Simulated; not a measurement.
# SnO2 (P4_2/mnm): Zr_Sn, q = 0, part 2 of 2

Aim: the structure, spin and electronic states of Zr_Sn in SnO2 (P4_2/mnm) with charge 0. The model is a cell of 72 host atoms with 1 Sn taken out and 1 Zr put in.

Plane-wave PAW DFT, r2SCAN; relaxation and single points of a defect supercell.

So far: The starting structure; Relaxing the atoms, r2SCAN.

**3. Single point**

Level of this step: plane-wave PAW DFT, r2SCAN; single point of a neutral defect supercell on the structure relaxed with r2SCAN; PAW set soft_1.

The relaxed structure is kept and the sampling changed to a 2×2×2 shifted mesh. This run also reports how far each state near the gap is spread.

The sampling is now a 2×2×2 shifted mesh.

The input, q0.point/input.yaml:

```yaml
crystal:
  checkpoint: "../q0.relax.run"
  host: checkpoint
basis:
  ecutwfc: 500
  xc_grid: 2
hamiltonian:
  xc: r2scan
  pseudopotentials: { kind: paw, paw: { folder: soft_1 } }
kpoints:
  mp_grid: { grid: [2, 2, 2], shift: [0.5, 0.5, 0.5] }
scf:
  occupations: { method: fermi_dirac, width: 0.01 }
  max_iter: 60
output:
  forces: true
  eigenvalues: true
  charged_corrections:
    epsilon: [4.6, 4.6, 4.91]
    static_epsilon: [13.48, 13.48, 10.42]
    defect_position: [0.5, 0.5, 0.666667]
  eigenstates: { localisation: true }
  populations: true
  band_densities: [{ bands: [v1, v1] }, { bands: [c1, c1] }]
  write_density: true
  write_potential: true
  volumetric_format: npy
  elf: true
checkpoint:
  read: "../q0.relax.run"
  write: "../q0.point.run"
  compress: false
  write_wavefunctions: false
  write_every: 100000
```

The run is started by

```console
$ dft run input.yaml --threads 4 --pin off --max-ram 15073MiB --backend cpu --events-out ev --progress --plain --runs-dir out
```

Numbers of over 12 decimals in the logs are rounded to 6 here.

The log of the run:

```text
[...]
crystal.checkpoint: the structure is that of <dir>, a `relax` run, at its step 5: its result, under r2scan at a charge of 0 e; 72 atoms read, 0 with a starting moment; crystal.structure_sha256 for this input is
[...]
Crystal: 72 atoms, lattice volume = 869.415 Å³
Basis set: ecut = 500 eV, 22119 PW (Γ), exchange–correlation on 144×144×144 points (8 copies of the dense FFT grid, shifted against one another)
Bands: 383, of which v1, the nominal top of the filled ones, is band 311 counted from 1 (310 counted from 0)
Symmetry: 1 space group operations
[...]
k-points: 4 of 8 (time reversal used)
[...]
SCF iter   5: F=-170392.354390 eV  HF=-170392.354390 eV  |F-HF|=1.59e-8  |Δ(HF+E_count)|=   5.15e-8  Δρ=2.64e-6  dr2=4.40e-8  dr2_τ=5.71e-9  ethr=1.61e-11  ⟨swp⟩=14.0  Hψ=10772  notcnv=0
SCF 1 converged in 5 iterations: F = -170392.354390 eV  dr2 = 4.40e-8
[...]
SCF converged after 5 iterations
Free energy (F): -170392.354390 eV
[...]
Internal energy: -170392.354390 eV  (E = F + TS)
E sigma→0 (E₀):  -170392.354390 eV
Fermi energy:    10.367659 eV
[...]
--- Forces (eV/Å), atoms counted from 1 ---
  atom   1  Sn     0.01325830     0.00071105    -0.00742146
  atom   2  Sn     0.00256839    -0.00387242     0.00796496
  [... 15 atoms left out ...]
  atom  18  O     -0.00636303    -0.00427818    -0.00318138
  [... 9 atoms left out ...]
  atom  28  O     -0.00833495    -0.00226649     0.00322103
  [... 5 atoms left out ...]
  atom  34  O     -0.00304537     0.00512246    -0.00442274
  [... 10 atoms left out ...]
  atom  45  O      0.00243782    -0.00756266     0.00336818
  [... 5 atoms left out ...]
  atom  51  O      0.00774742    -0.00002865    -0.00193427
  [... 2 atoms left out ...]
  atom  54  O     -0.00198543    -0.00555842    -0.00042108
  [... 1 atom left out ...]
  atom  56  Sn    -0.00082362     0.00324109     0.00063773
  [... 5 atoms left out ...]
  atom  62  Sn     0.00013284     0.00462344    -0.00282022
  [... 5 atoms left out ...]
  atom  68  Zr     0.00156840    -0.00057119     0.00179806
  [... 2 atoms left out ...]
  atom  71  O      0.00881357     0.00110906    -0.00120790
  [... 1 atom left out ...]
  max |Σ_I F_I| component: 6.66e-4 eV/Å
--- Band table (eV) ---
[...]
[... further k-points left out ...]
--- Löwdin populations: 72 sites ---
  site symbol       q [e]
     0     Sn     12.1431
     1     Sn     12.1409
  [... 15 atoms left out ...]
    17      O      6.8251
  [... 9 atoms left out ...]
    27      O      6.8274
  [... 5 atoms left out ...]
    33      O      6.8274
  [... 10 atoms left out ...]
    44      O      6.8276
  [... 5 atoms left out ...]
    50      O      6.8275
  [... 2 atoms left out ...]
    53      O      6.8642
  [... 1 atom left out ...]
    55     Sn     12.1393
  [... 5 atoms left out ...]
    61     Sn     12.1393
  [... 5 atoms left out ...]
    67     Zr     10.3406
  [... 2 atoms left out ...]
    70      O      6.8251
  [... 1 atom left out ...]
  spilling = 0.005010 (of n_electrons = 622.000000)
--- Band densities, each state counted as filled ---
  window                                       electrons  max residual (eV)  cut levels
  bands: [v1, v1]                               2.000000             3.4e-9           0
  bands: [c1, c1]                               2.000000             2.4e-4           0
```

It took 3 min on 4 threads of Arm Neoverse V1, shared host; peak memory 7.2 GiB; 12 min of CPU time.

The column dr2 measures how far the density is from self-consistency, as an energy; F and HF (Harris–Foulkes) agree once it is small.

Under r2SCAN at a 2×2×2 shifted mesh the largest force component on this structure is 0.02 eV/Å.

States next to the filling edge at the first k-point, on the run's own zero (eigenstates.tsv). The participation number counts the atoms that a state is spread over, of 72; bands count from 0.

```csv
spin,band,energy (eV),occupation,participation,largest share on,share
both,305,8.353,2.00,37.9,O65,0.05
both,306,8.361,2.00,38.8,O24,0.04
both,307,8.442,2.00,34.5,O6,0.05
both,308,8.458,2.00,34.1,O24,0.05
both,309,8.467,2.00,48.7,O34,0.03
both,310,8.793,2.00,48.8,O57,0.02
both,311,11.941,0.00,68.4,Sn1,0.02
both,312,13.276,0.00,11.4,Zr68,0.27
both,313,13.361,0.00,47.5,Sn32,0.04
both,314,13.639,0.00,54.7,Sn7,0.05
both,315,13.754,0.00,12.9,Zr68,0.26
```

Under r2SCAN at the first k-point of a 2×2×2 shifted mesh, the highest filled state is spread over 49 of 72 atoms, and the lowest empty one, 3.15 eV above it, is spread over 68 of 72 atoms.

Valence electrons by atom (Löwdin), nearest atoms first, with the excess over far atoms of the same element, which can also hold differences between inequivalent host sites (the log counts sites from 0):

```csv
atom,distance from the centre (Å),electrons,excess
Zr68,0.00,10.341,-
O18,2.09,6.825,-0.039
O71,2.09,6.825,-0.039
O51,2.09,6.828,-0.037
O45,2.09,6.828,-0.037
O34,2.10,6.827,-0.037
O28,2.10,6.827,-0.037
Sn56,3.21,12.139,-0.003
```

Smooth density of the highest filled band in the ab plane at fractional z = 0.667, through the centre, with atoms of Sn and O and Zr within 0.45 Å of it.

Values in units of 1e-2 Å⁻³, 13 rows by 16 columns, each cell a mean:
```
0.0 0.0 0.0 0.0 0.2 0.5 0.1 0.0 0.0 0.0 0.0 0.0 0.2 0.5 0.1 0.0
0.0 0.0 0.0 0.1 1.2 4.5 1.1 0.1 0.0 0.0 0.0 0.1 1.1 4.4 1.2 0.1
0.0 0.0 0.1 0.0 0.2 1.8 2.6 0.2 0.0 0.1 0.1 0.0 0.1 1.6 2.5 0.2
0.1 0.9 1.9 0.1 0.0 0.1 0.1 0.0 0.1 0.9 2.3 0.1 0.0 0.1 0.1 0.0
0.1 1.0 4.3 2.5 0.2 0.0 0.0 0.0 0.1 0.9 4.2 2.7 0.2 0.0 0.0 0.0
0.0 0.0 0.7 0.7 0.1 0.0 0.0 0.0 0.0 0.0 0.6 0.7 0.1 0.0 0.0 0.0
0.0 0.0 0.0 0.0 0.1 0.1 0.0 0.0 0.0 0.0 0.0 0.0 0.1 0.1 0.0 0.0
0.0 0.0 0.0 0.1 0.8 2.1 0.1 0.0 0.0 0.0 0.0 0.1 0.8 2.2 0.1 0.0
0.0 0.0 0.0 0.1 0.9 4.3 2.8 0.2 0.0 0.0 0.0 0.1 0.8 3.9 2.9 0.2
0.0 0.2 0.3 0.0 0.0 0.6 0.8 0.1 0.1 0.3 0.4 0.0 0.0 0.5 0.7 0.1
0.1 1.6 4.0 0.8 0.1 0.0 0.0 0.0 0.1 1.6 4.2 0.9 0.1 0.0 0.0 0.0
0.0 0.2 2.4 2.0 0.2 0.0 0.0 0.0 0.0 0.2 2.3 2.1 0.2 0.0 0.0 0.0
0.0 0.0 0.1 0.2 0.0 0.0 0.0 0.0 0.0 0.0 0.1 0.2 0.0 0.0 0.0 0.0
```
Columns run along a (9.5 Å), rows up along b (9.5 Å). Atoms in or near the plane, at fractional coordinates: Sn at (0.00, 0.00), O at (0.15, 0.15), O at (0.34, 0.35), Sn at (0.00, 0.50), O at (0.15, 0.65), O at (0.35, 0.85), Sn at (0.50, 0.00), O at (0.65, 0.15), O at (0.85, 0.35), Zr at (0.50, 0.50), O at (0.65, 0.66), O at (0.85, 0.85).

Smooth density of the lowest empty band in the ab plane at fractional z = 0.667, through the centre, with atoms of Sn and O and Zr within 0.45 Å of it.

Ten even steps from '_' (-0.004 Å⁻³) to '@' (0.055 Å⁻³), each cell a mean:
```
__......____________......____......____________....__
........______________..............______________....
........________::--::............________..::--..__..
______________..==**--..____..____________..==++::____
________________..--..______________________..::..____
______________________________________________________
______......______________________::::..______________
____..--**--..__________________..==@@--______________
..__..--++::..__________________..::==::__________....
............____________________....____________......
........______________________________________........
____....__________________..__________________......__
__........____________________________________......__
........________________________________________......
........________........__________________..::::..__..
______________..**##::____________________..++++::____
______________..==**::____________________..----..____
________________....__________________________________
______....________________________....________________
____..--==::____________________..==++..______________
..__..--++::__________........__..==++::________......
....__......________..................________........
......______________..............____________........
____....____________......____......__________......__
```
Columns run along a (9.5 Å), rows up along b (9.5 Å). Atoms in or near the plane, at fractional coordinates: Sn at (0.00, 0.00), O at (0.15, 0.15), O at (0.34, 0.35), Sn at (0.00, 0.50), O at (0.15, 0.65), O at (0.35, 0.85), Sn at (0.50, 0.00), O at (0.65, 0.15), O at (0.85, 0.35), Zr at (0.50, 0.50), O at (0.65, 0.66), O at (0.85, 0.85).

Valence density in the ab plane at fractional z = 0.667, through the centre, with atoms of Sn and O and Zr within 0.45 Å of it. It is the smooth field of the valence electrons, not physical close to the nuclei.

Ten even steps from '_' (0 e/Å³) to '@' (11 e/Å³), each cell a mean:
```
##==____________________==##**::__________________::**
....____________________......______________________..
________________::==::..__________________..----..____
________________--**==..__________________..++**--____
________________..--::______________________::--..____
______________________________________________________
______....________________________....________________
____..--++--____________________::++==..______________
____..--**--____________________::++++..______________
______..::..______________________....________________
==::____________________::--::..__________________..--
@@++..________________..------::__________________::##
##==..________________..::----..__________________::**
....____________________......______________________..
________________::--::____________________..----..____
________________--**==..__________________..++**::____
________________..--::____________________..::--..____
______________________________________________________
______....________________________....________________
____..--++::____________________::++==..______________
____..==**--____________________::++++..______________
______..::..____________________......________________
==::____________________::==--..__________________..--
@@++..________________..++@@%%--__________________::##
```
Columns run along a (9.5 Å), rows up along b (9.5 Å). Atoms in or near the plane, at fractional coordinates: Sn at (0.00, 0.00), O at (0.15, 0.15), O at (0.34, 0.35), Sn at (0.00, 0.50), O at (0.15, 0.65), O at (0.35, 0.85), Sn at (0.50, 0.00), O at (0.65, 0.15), O at (0.85, 0.35), Zr at (0.50, 0.50), O at (0.65, 0.66), O at (0.85, 0.85).

**4. Summary of results**

| Item | Value |
| --- | --- |
| charge | 0 |
| total moment | none, the run has no spin polarisation |
| energy gained in the first finished relaxation of this state as set up | 1.92 eV, from the randomly displaced start |
| largest displacement from the ideal sites | 0.03 Å |
| neighbours of Zr68 | O 2.09, O 2.09, O 2.09, O 2.09, O 2.09, O 2.09 Å |
| move of Zr68 off its site | 0.00 Å |
| highest filled state at the first k-point | spread over 49 of 72 atoms |
| lowest empty state at the first k-point | 3.15 eV above it, spread over 68 of 72 atoms |

What this shows: At charge 0 the cell relaxes by 1.92 eV from its start (a figure that depends in part on that start) in its first finished relaxation; after the last one (r2SCAN) atoms stand up to 0.03 Å from the ideal sites; at the first k-point the highest filled state is spread over 49 of 72 atoms and the lowest empty one lies 3.15 eV above it. place-levels (r2SCAN) holds charge 0 at 0 μB, and puts (+1/0) at 0.00 eV (with band filling) and (0/−1) at 1.81 eV (with band filling) above the valence top, with a gap of 1.80 eV. The energy fell by 1.922 eV from the randomly displaced start; against the sites as typed, O71 ends farthest off, by 0.03 Å, once the mean shift is taken out. What this leaves open: r2SCAN makes the gap too small and tends to spread out bound carriers; spin–orbit coupling, which can matter with heavy atoms, is left out.

[Logs are printed without paths, hosts, clocks, repeated set-up lines and the standing remarks that a program may print on its own settings, such as how far it seeks lower states.]

[Hosts, paths, dates, database ids (printed as entryN), source tags and the programs' standing remarks are cut or masked in the printed files.]

[A defect's name tells the site on which it was built; relaxed atoms can leave that site.]

[For some hosts the program warned that the k-mesh of the response run may be too coarse for force constants and the static dielectric constant; such warnings are not shown here.]
